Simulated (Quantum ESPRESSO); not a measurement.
# Angle-resolved view of the (100) face of wurtzite CdS (12-atom slab), part 2 of 2

How far below the vacuum do the levels of the (100) face of wurtzite CdS (12-atom slab) lie, and where along the normal do they sit? Spin–orbit coupling is left out of the bands unless a step names it.

Quantum ESPRESSO 7.5; DFT, PBEsol, plane waves, ultrasoft GBRV pseudopotentials, scalar-relativistic.

So far, gap on the k-mesh (eV): step 3 (self-consistent run) 1.39.

### Step 5. Projected DOS and spectra (continued)

Shapes are the site's partial DOS without matrix elements, which overweights lines from ligand s bands. Intensity against emission energy less the core level's binding energy, zero at the valence-band maximum; read off at these points; values in % of the unpolarised maximum:

```
emission energy less the core level's binding energy (eV)  S K-beta  S K-beta, E along x  S K-beta, E along y  S K-beta, E along z  S L2,3
                                                   -12.50     0.552                0.506                0.612                0.539    49.3
                                                   -12.00     0.709                0.620                0.745                0.763    99.5
                                                   -11.50     0.817                0.698                0.803                0.952    76.6
                                                   -11.00     0.782                0.751                0.787                0.807    17.1
                                                   -10.50     0.850                0.882                0.872                0.796    5.48
                                                   -10.00      1.04                 1.12                 1.08                0.927    2.80
                                                    -9.50      1.40                 1.55                 1.45                 1.19    1.75
                                                    -9.00      2.15                 2.48                 2.23                 1.73    1.26
                                                    -8.50      4.20                 5.14                 4.32                 3.13    1.09
                                                    -8.00      10.1                 11.9                 10.9                 7.48    1.91
                                                    -7.59      13.7                 14.5                 15.3                 11.3    3.89
                                                    -7.50      13.4                 14.1                 14.9                 11.2    4.05
                                                    -7.00      8.52                 9.06                 8.71                 7.79    8.76
                                                    -6.50      4.91                 5.15                 4.95                 4.62    4.53
                                                    -6.00      4.07                 4.34                 4.23                 3.63   0.837
                                                    -5.50      4.96                 5.38                 5.28                 4.22   0.474
                                                    -5.00      8.23                 9.08                 9.08                 6.52   0.393
                                                    -4.50      19.4                 22.4                 21.7                 14.2   0.652
                                                    -4.00      41.0                 47.6                 43.9                 31.4    3.05
                                                    -3.50      40.6                 45.5                 41.3                 35.0    2.86
                                                    -3.00      39.6                 39.9                 41.5                 37.4    3.64
                                                    -2.50      50.5                 51.8                 50.6                 49.1    2.66
                                                    -2.00      69.2                 70.7                 65.5                 71.4    2.34
                                                    -1.50      90.8                 87.5                 97.6                 87.3    1.68
                                                    -1.39      95.5                 88.5                  105                 93.4    1.88
                                                    -1.29      98.4                 87.9                  108                 99.4    1.96
                                                    -1.19      99.8                 86.4                  107                  105    1.90
                                                    -1.00      98.5                 81.7                 98.1                  116    1.71
                                                    -0.79      91.4                 72.6                 81.3                  120    1.62
                                                    -0.50      71.2                 56.0                 56.7                  101   0.877
                                                     0.00      28.3                 28.1                 21.5                 35.4   0.142
                                                     0.50      10.9                 10.6                 8.95                 13.1  0.0945
                                                     1.00      5.82                 5.44                 5.09                 6.93  0.0797
```

The spectra weight each projected shell by its atomic cross section (Dirac–Hartree–Slater) and angular factor, for linear light with the analyser at 0° from the polarisation. Broadening, on top of any smearing of the DOS itself: a Gaussian of 0.15 eV and a Lorentzian of 0.05 eV plus 0.03 times the binding energy (full widths). Each atom is damped by exp[−depth/(λ cos θ)], θ = 0° from the normal, λ from the universal curve. Curves are cut 10 eV under the photon energy, above any shell that the free atom's threshold puts out of reach, or at the lower edge of the window: 10.6 eV at 21.2 eV, 12.8 eV at 60 eV, 12.8 eV at 1486.7 eV, 12.8 eV at 5950 eV and 12.8 eV at 9251.7 eV. Dipole terms alone, which is rough above 3 keV; no background, satellites or final-state effects.

Share of each shell in the spectrum's area (%), by photon energy:

```
shell  21.2 eV  60 eV  1486.7 eV  5950 eV  9251.7 eV
Cd 4d     36.7   93.7       87.9     71.1       58.4
Cd 5s      0.0    0.1        1.2      6.8       12.3
Cd 5p      1.7    0.0        0.6      1.8        2.4
 S 3s      0.0    2.1        6.7     18.2       25.1
 S 3p     61.6    4.0        3.7      2.1        1.7
```

### Step 6. Bands by layer

The bands are solved at chosen points on the fixed potential, and their plane-wave coefficients give each state's share by layer.

File bands.in:

```
&control
  calculation = 'bands'
  prefix = 'pes'
  outdir = './tmp'
  pseudo_dir = './pp'
  verbosity = 'high'
/
&system
  ibrav = 0
  nat = 12
  ntyp = 2
  ecutwfc = 40.0
  ecutrho = 200.0
  occupations = 'smearing'
  nbnd = 72
  smearing = 'fd'
  degauss = 0.00147
/
&electrons
  conv_thr = 7.2e-08
  mixing_beta = 0.3
  electron_maxstep = 120
  mixing_mode = 'local-TF'
  diago_full_acc = .true.
/
ATOMIC_SPECIES
Cd 112.4140 cd_pbesol_v1.uspp.F.UPF
S 32.0600 s_pbesol_v1.4.uspp.F.UPF
CELL_PARAMETERS angstrom
 4.149999760 0.000000000 0.000000000
 0.000000000 6.736997560 0.000000000
 0.000000000 0.000000000 21.386011160
ATOMIC_POSITIONS crystal
Cd 1.000000000 0.457187070 0.669161610
S 1.000000000 0.116426630 0.702564860
Cd 0.500000000 0.021216480 0.644237420
S 0.500000000 0.635052470 0.639350980
Cd 0.500000000 0.500000000 0.528009000
S 0.500000000 0.125000000 0.528009000
Cd 1.000000000 0.000000000 0.471991000
S 1.000000000 0.625000000 0.471991000
Cd 1.000000000 0.521216480 0.355762580
S 1.000000000 0.135052470 0.360649020
Cd 0.500000000 -0.042812930 0.330838390
S 0.500000000 0.616426630 0.297435140
K_POINTS crystal
36
 0.50000000 0.00000000 0.00000000 1
 0.45833333 0.00000000 0.00000000 1
 0.41666667 0.00000000 0.00000000 1
 0.37500000 0.00000000 0.00000000 1
 0.33333333 0.00000000 0.00000000 1
 0.29166667 0.00000000 0.00000000 1
 ! [... 28 more points ...]
 0.50000000 0.16666667 0.00000000 1
 0.50000000 0.08333333 0.00000000 1
```

Run with:

```
OMP_NUM_THREADS=1 mpirun -n 4 pw.x -nk 4 -in bands.in > bands.out
```

Wall time 11 min (4 MPI ranks of Arm Neoverse V1, shared host); 43 min of CPU time.

A(k,E), total over k along the path and E. Zero: valence-band maximum.

Values in eV⁻¹, 12 rows by 16 columns, each cell a mean:
```
3.9 4.3 4.9 4.1 4.2 4.1 5.0 4.9 4.9 5.4 5.0 3.3 1.5 1.1 2.8 3.8
1.8 2.4 2.6 3.2 2.8 2.7 2.6 3.1 3.7 3.0 3.2 3.6 3.9 4.1 3.3 2.0
4.9 4.8 3.4 2.8 3.3 2.3 2.2 2.7 3.2 4.8 5.0 5.0 4.7 4.4 4.5 5.0
0.1 0.3 1.1 1.7 1.4 2.0 2.4 2.9 2.4 0.8 0.2 0.2 0.6 1.0 0.9 0.2
0.1 0.1 0.1 0.2 0.9 0.9 0.6 0.1 0.1 0.1 0.1 0.1 0.1 0.1 0.1 0.1
0.1 0.1 0.2 0.3 1.2 2.0 1.3 0.5 0.3 0.2 0.1 0.1 0.1 0.1 0.1 0.1
3.6 4.2 4.8 6.1 6.3 5.9 6.7 7.3 7.5 7.2 6.5 5.3 4.4 4.3 4.0 3.6
5.1 4.1 4.7 4.3 3.8 3.5 3.7 4.3 3.6 3.3 4.1 5.2 5.9 6.1 5.9 5.1
3.4 4.3 3.8 2.7 2.1 2.1 1.9 2.5 3.2 3.2 3.4 1.9 0.4 0.3 1.4 3.4
3.6 3.0 2.5 2.2 2.3 2.5 2.3 1.7 1.8 1.6 2.0 3.4 4.8 4.9 4.4 3.4
0.1 0.1 0.1 0.1 0.1 0.1 0.1 0.1 0.1 0.1 0.1 0.1 0.2 0.2 0.2 0.1
4.5 4.1 3.8 3.5 3.1 3.2 2.6 2.2 2.3 2.0 2.7 3.3 3.8 4.0 4.7 4.7
```
Columns: k along the path (Å⁻¹) from 0 to 2.45 (not evenly spaced); rows upwards: E (eV) from -6.95 to 6.45.

A(k,E), top over k along the path and E. Zero: valence-band maximum.

Ten even steps from '0' (0.02 eV⁻¹) to '9' (4.40 eV⁻¹), each cell a mean:
```
2333343223322233333333444420000000012
2222223321111123333234422112111114542
0000011011222210011111012222222242000
2333332344111122222222222433222101232
4444322221222222221334444344566554444
0111221101211111123232221111111112220
0000001111110111222200000000000000000
0000000011100011000000000000000000000
0000000000001000000000000000000000000
0000000000000000000000000000000000000
0000000000123221000000000000000000000
1122234566655556656554333220000000011
3444443332211133457555866678899676543
4443211123333433321222233333444664434
2211244442211112122222201210000002322
2334333111111111122322343200000000022
2222222221111121211111123343221122332
3332211011222110000000000012345444333
0000000000000000000000000000000000000
0000000000000000000000000000000000000
0000000000000000000000000000000000000
7766655554444443333333334445555667777
```
Columns: k along the path (Å⁻¹) from 0 to 2.45 (not evenly spaced); rows upwards: E (eV) from -6.95 to 6.45.

A(k,E), middle over k along the path and E. Zero: valence-band maximum.

Ten even steps from '_' (0.0 eV⁻¹) to '@' (4.5 eV⁻¹), each cell a mean:
```
..::::::::::......------====--::::......::::----==--::__________________..
::::::::::::::::::..........::==--::::..::----::--::--====--------==++==::
__________....__....::::::....____..------..__......::::::::::::++--______
::------------====--..______..........::::::::::::==----::::--..__..----::
==++==--::::::::::..::..::..........__....==------::::........::::::--====
____....::..______..----::::--::--====--==....::..::::--::------::--::::__
____________....________________........__________________________________
________________......________..__________________________________________
________________________..________________________________________________
__________________________________________________________________________
____________________............__________________________________________
____..::::----==----++++++**++++----------::......________________________
--====----::----======------++++++##@@**####%%######%%##******==++++**==--
==::====--::::::::......::::::--==--..::------==----::--**####@@##....::==
----..::--++==----::::........::....::::::....__::--::..________..==++----
--------::::----::::------::::..__..::::::..::--::..__________________::--
::::::::::::....................::::------::::--++------::..__..::::----::
------::::::::..::..::::::::::::..________________..----==++**++====------
__________________________________________________________________________
__________________________________________________________________________
__________________________________________________________________________
------------------::::::----::::..............::::::::----------========--
```
Columns: k along the path (Å⁻¹) from 0 to 2.45 (not evenly spaced); rows upwards: E (eV) from -6.95 to 6.45.

Peaks of A(k,E) at the labelled points: for each region the eleven nearest the zero at most, each over 6 % of that point's highest, and the highest may be left out; weight and spread sum the levels within three half widths or 0.3 eV, so near peaks share levels. Peaks of the spectral function, the first 40 of 132 rows:

```
point  weight on  E (eV)  A (1/eV)  weight near the peak  rms spread of levels (eV)
    X      total   -3.93     13.72                     4                      0.095
    X      total   -3.33     12.64                     2                          0
    X      total   -2.83     13.08                     2                          0
    X      total   -2.27     12.69                     2                          0
    X      total   -1.75     13.63                     4                       0.11
    X      total   -1.53      13.7                     4                       0.11
    X      total   -1.15     13.45                     4                      0.145
    X      total   -0.87     12.96                     4                      0.145
    X      total    3.45     12.98                     2                          0
    X      total    3.81     13.51                     4                      0.108
    X      total    4.03     13.73                     4                      0.108
    X        top   -3.93     4.294                 1.236                      0.095
    X        top   -3.33     4.147                 0.657                          0
    X        top   -2.83     4.101                 0.627                          0
    X        top   -2.27     3.392                 0.529                          0
    X        top   -1.75     6.249                 1.365                      0.101
    X        top   -1.53     3.058                 1.365                      0.101
    X        top   -1.15     4.359                 1.477                      0.144
    X        top   -0.87     5.336                 1.477                      0.144
    X        top    3.45     4.897                  0.76                          0
    X        top    3.81     3.134                 1.284                      0.102
    X        top    4.03     5.644                 1.284                      0.102
    X     middle   -3.93     5.021                 1.492                      0.095
    X     middle   -3.33     4.271                 0.675                          0
    X     middle   -2.83     4.759                 0.728                          0
    X     middle   -2.27     5.686                 0.907                          0
    X     middle   -1.75     1.103                 1.257                      0.059
    X     middle   -1.53     7.519                 1.257                      0.059
    X     middle   -1.15     4.566                 1.012                      0.136
    X     middle   -0.87     2.223                 1.012                      0.136
    X     middle    3.45     2.958                 0.444                          0
    X     middle    3.81      7.02                 1.379                      0.087
    X     middle    4.03     2.305                 1.379                      0.087
    Γ      total   -1.85     8.511                     3                      0.148
    Γ      total   -1.59     6.916                     2                      0.131
    Γ      total   -1.07     8.431                     2                      0.043
    Γ      total   -1.01     8.651                     3                      0.154
    Γ      total   -0.71     9.624                     5                      0.184
    Γ      total   -0.63     11.01                     4                      0.101
    Γ      total   -0.59     10.61                     4                      0.101
```

States with weight above 0.08 nearest the zero at X of the zone, within the window kept, -7.2 to 6.7 eV (levels that the program groups as degenerate share a row):

```
E (eV)  weight, total  weight, top  weight, middle
 -3.93           2.00         0.63            0.73
 -3.32           2.00         0.66            0.68
 -2.83           2.00         0.63            0.73
 -2.26           2.00         0.53            0.91
 -1.75           2.00         0.95            0.10
 -1.53           2.00         0.42            1.16
 -1.15           2.00         0.65            0.69
 -0.86           2.00         0.83            0.33
  3.46           2.00         0.76            0.44
  3.82           2.00         0.44            1.09
```

States with weight above 0.08 nearest the zero at Y of the zone, within the window kept, -7.2 to 6.7 eV (levels that the program groups as degenerate share a row):

```
E (eV)  weight, total  weight, top  weight, middle
 -3.00           2.00         0.73            0.51
 -2.50           2.00         0.70            0.59
 -1.44           2.00         0.68            0.63
 -1.40           2.00         0.45            1.09
 -1.23           2.00         0.78            0.41
 -0.94           2.00         0.51            0.98
 -0.44           2.00         0.76            0.47
 -0.42           2.00         0.79            0.41
  2.74           2.00         0.81            0.36
  3.13           2.00         0.40            1.17
```

States with weight above 0.08 nearest the zero at S of the zone, within the window kept, -7.2 to 6.7 eV (levels that the program groups as degenerate share a row):

```
E (eV)  weight, total  weight, top  weight, middle
 -3.96           2.00         0.86            0.26
 -1.79           2.00         0.38            1.21
 -1.74           2.00         0.60            0.77
 -1.44           2.00         0.84            0.30
 -1.35           2.00         0.35            1.28
 -1.30           2.00         0.91            0.17
 -1.03           2.00         0.86            0.27
  3.16           2.00         0.46            1.04
  3.64           2.00         0.83            0.31
  3.97           2.00         0.90            0.19
```

### Step 7. Outcome

* ionisation potential: 5.88 eV
* electron affinity (Kohn–Sham): 4.49 eV
* Cd 4d centre of the filled part above −10 eV, from the plotted curve, layer 3: -7.25 eV
* Cd 4d centre of the filled part above −10 eV, from the plotted curve, middle: -7.25 eV
* Cd 4d centre of the filled part above −10 eV, from the plotted curve, layer 1: -7.48 eV

**Reading.** The valence top of the (100) face of wurtzite CdS (12-atom slab) lies 5.88 eV below the vacuum and the lowest empty level 4.49 eV. Only the strongest levels a point were stored, too few to count surface states. At 21.2 eV the valence spectrum has its highest listed peaks within 10.2 eV at 0.9 eV (S 3p), 1.3 eV (S 3p), 2.2 eV (S 3p), 3.9 eV (S 3p) and 7.6 eV (Cd 4d). At 1486.7 eV the valence spectrum has its highest listed peak within 12.4 eV at 7.6 eV (Cd 4d). The shell named is the one with most of the intensity, cross sections included, not always the one with most states there. In the main run, from 1486.7 eV towards hard X-rays the S 3s share grows by 18 points, as its cross section falls more slowly with photon energy than those of the shells it gains on. Semilocal functionals put filled localised shells such as Cd 4d too near the top of the filled states. Spin–orbit coupling is left out, which matters for the heavy atoms here. The slab's own atoms span 8.7 Å, so bulk bands appear as a few quantum-well levels, and states of the two faces can mix. The affinity uses the Kohn–Sham gap, which is too small, so the true affinity is lower and the true ionisation potential usually higher.

[Logs are printed without paths, hosts, clocks, repeated set-up lines and the standing remarks that a program may print on its own settings, such as how far it seeks lower states.]

[Hosts, paths, dates, database ids (printed as entryN), source tags and the programs' standing remarks are cut or masked in the printed files.]

[Maps of the electrostatic potential energy from the unnamed code leave out the sawtooth potential of an applied field or a dipole correction, so their vacuum need not be flat; work functions include it.]
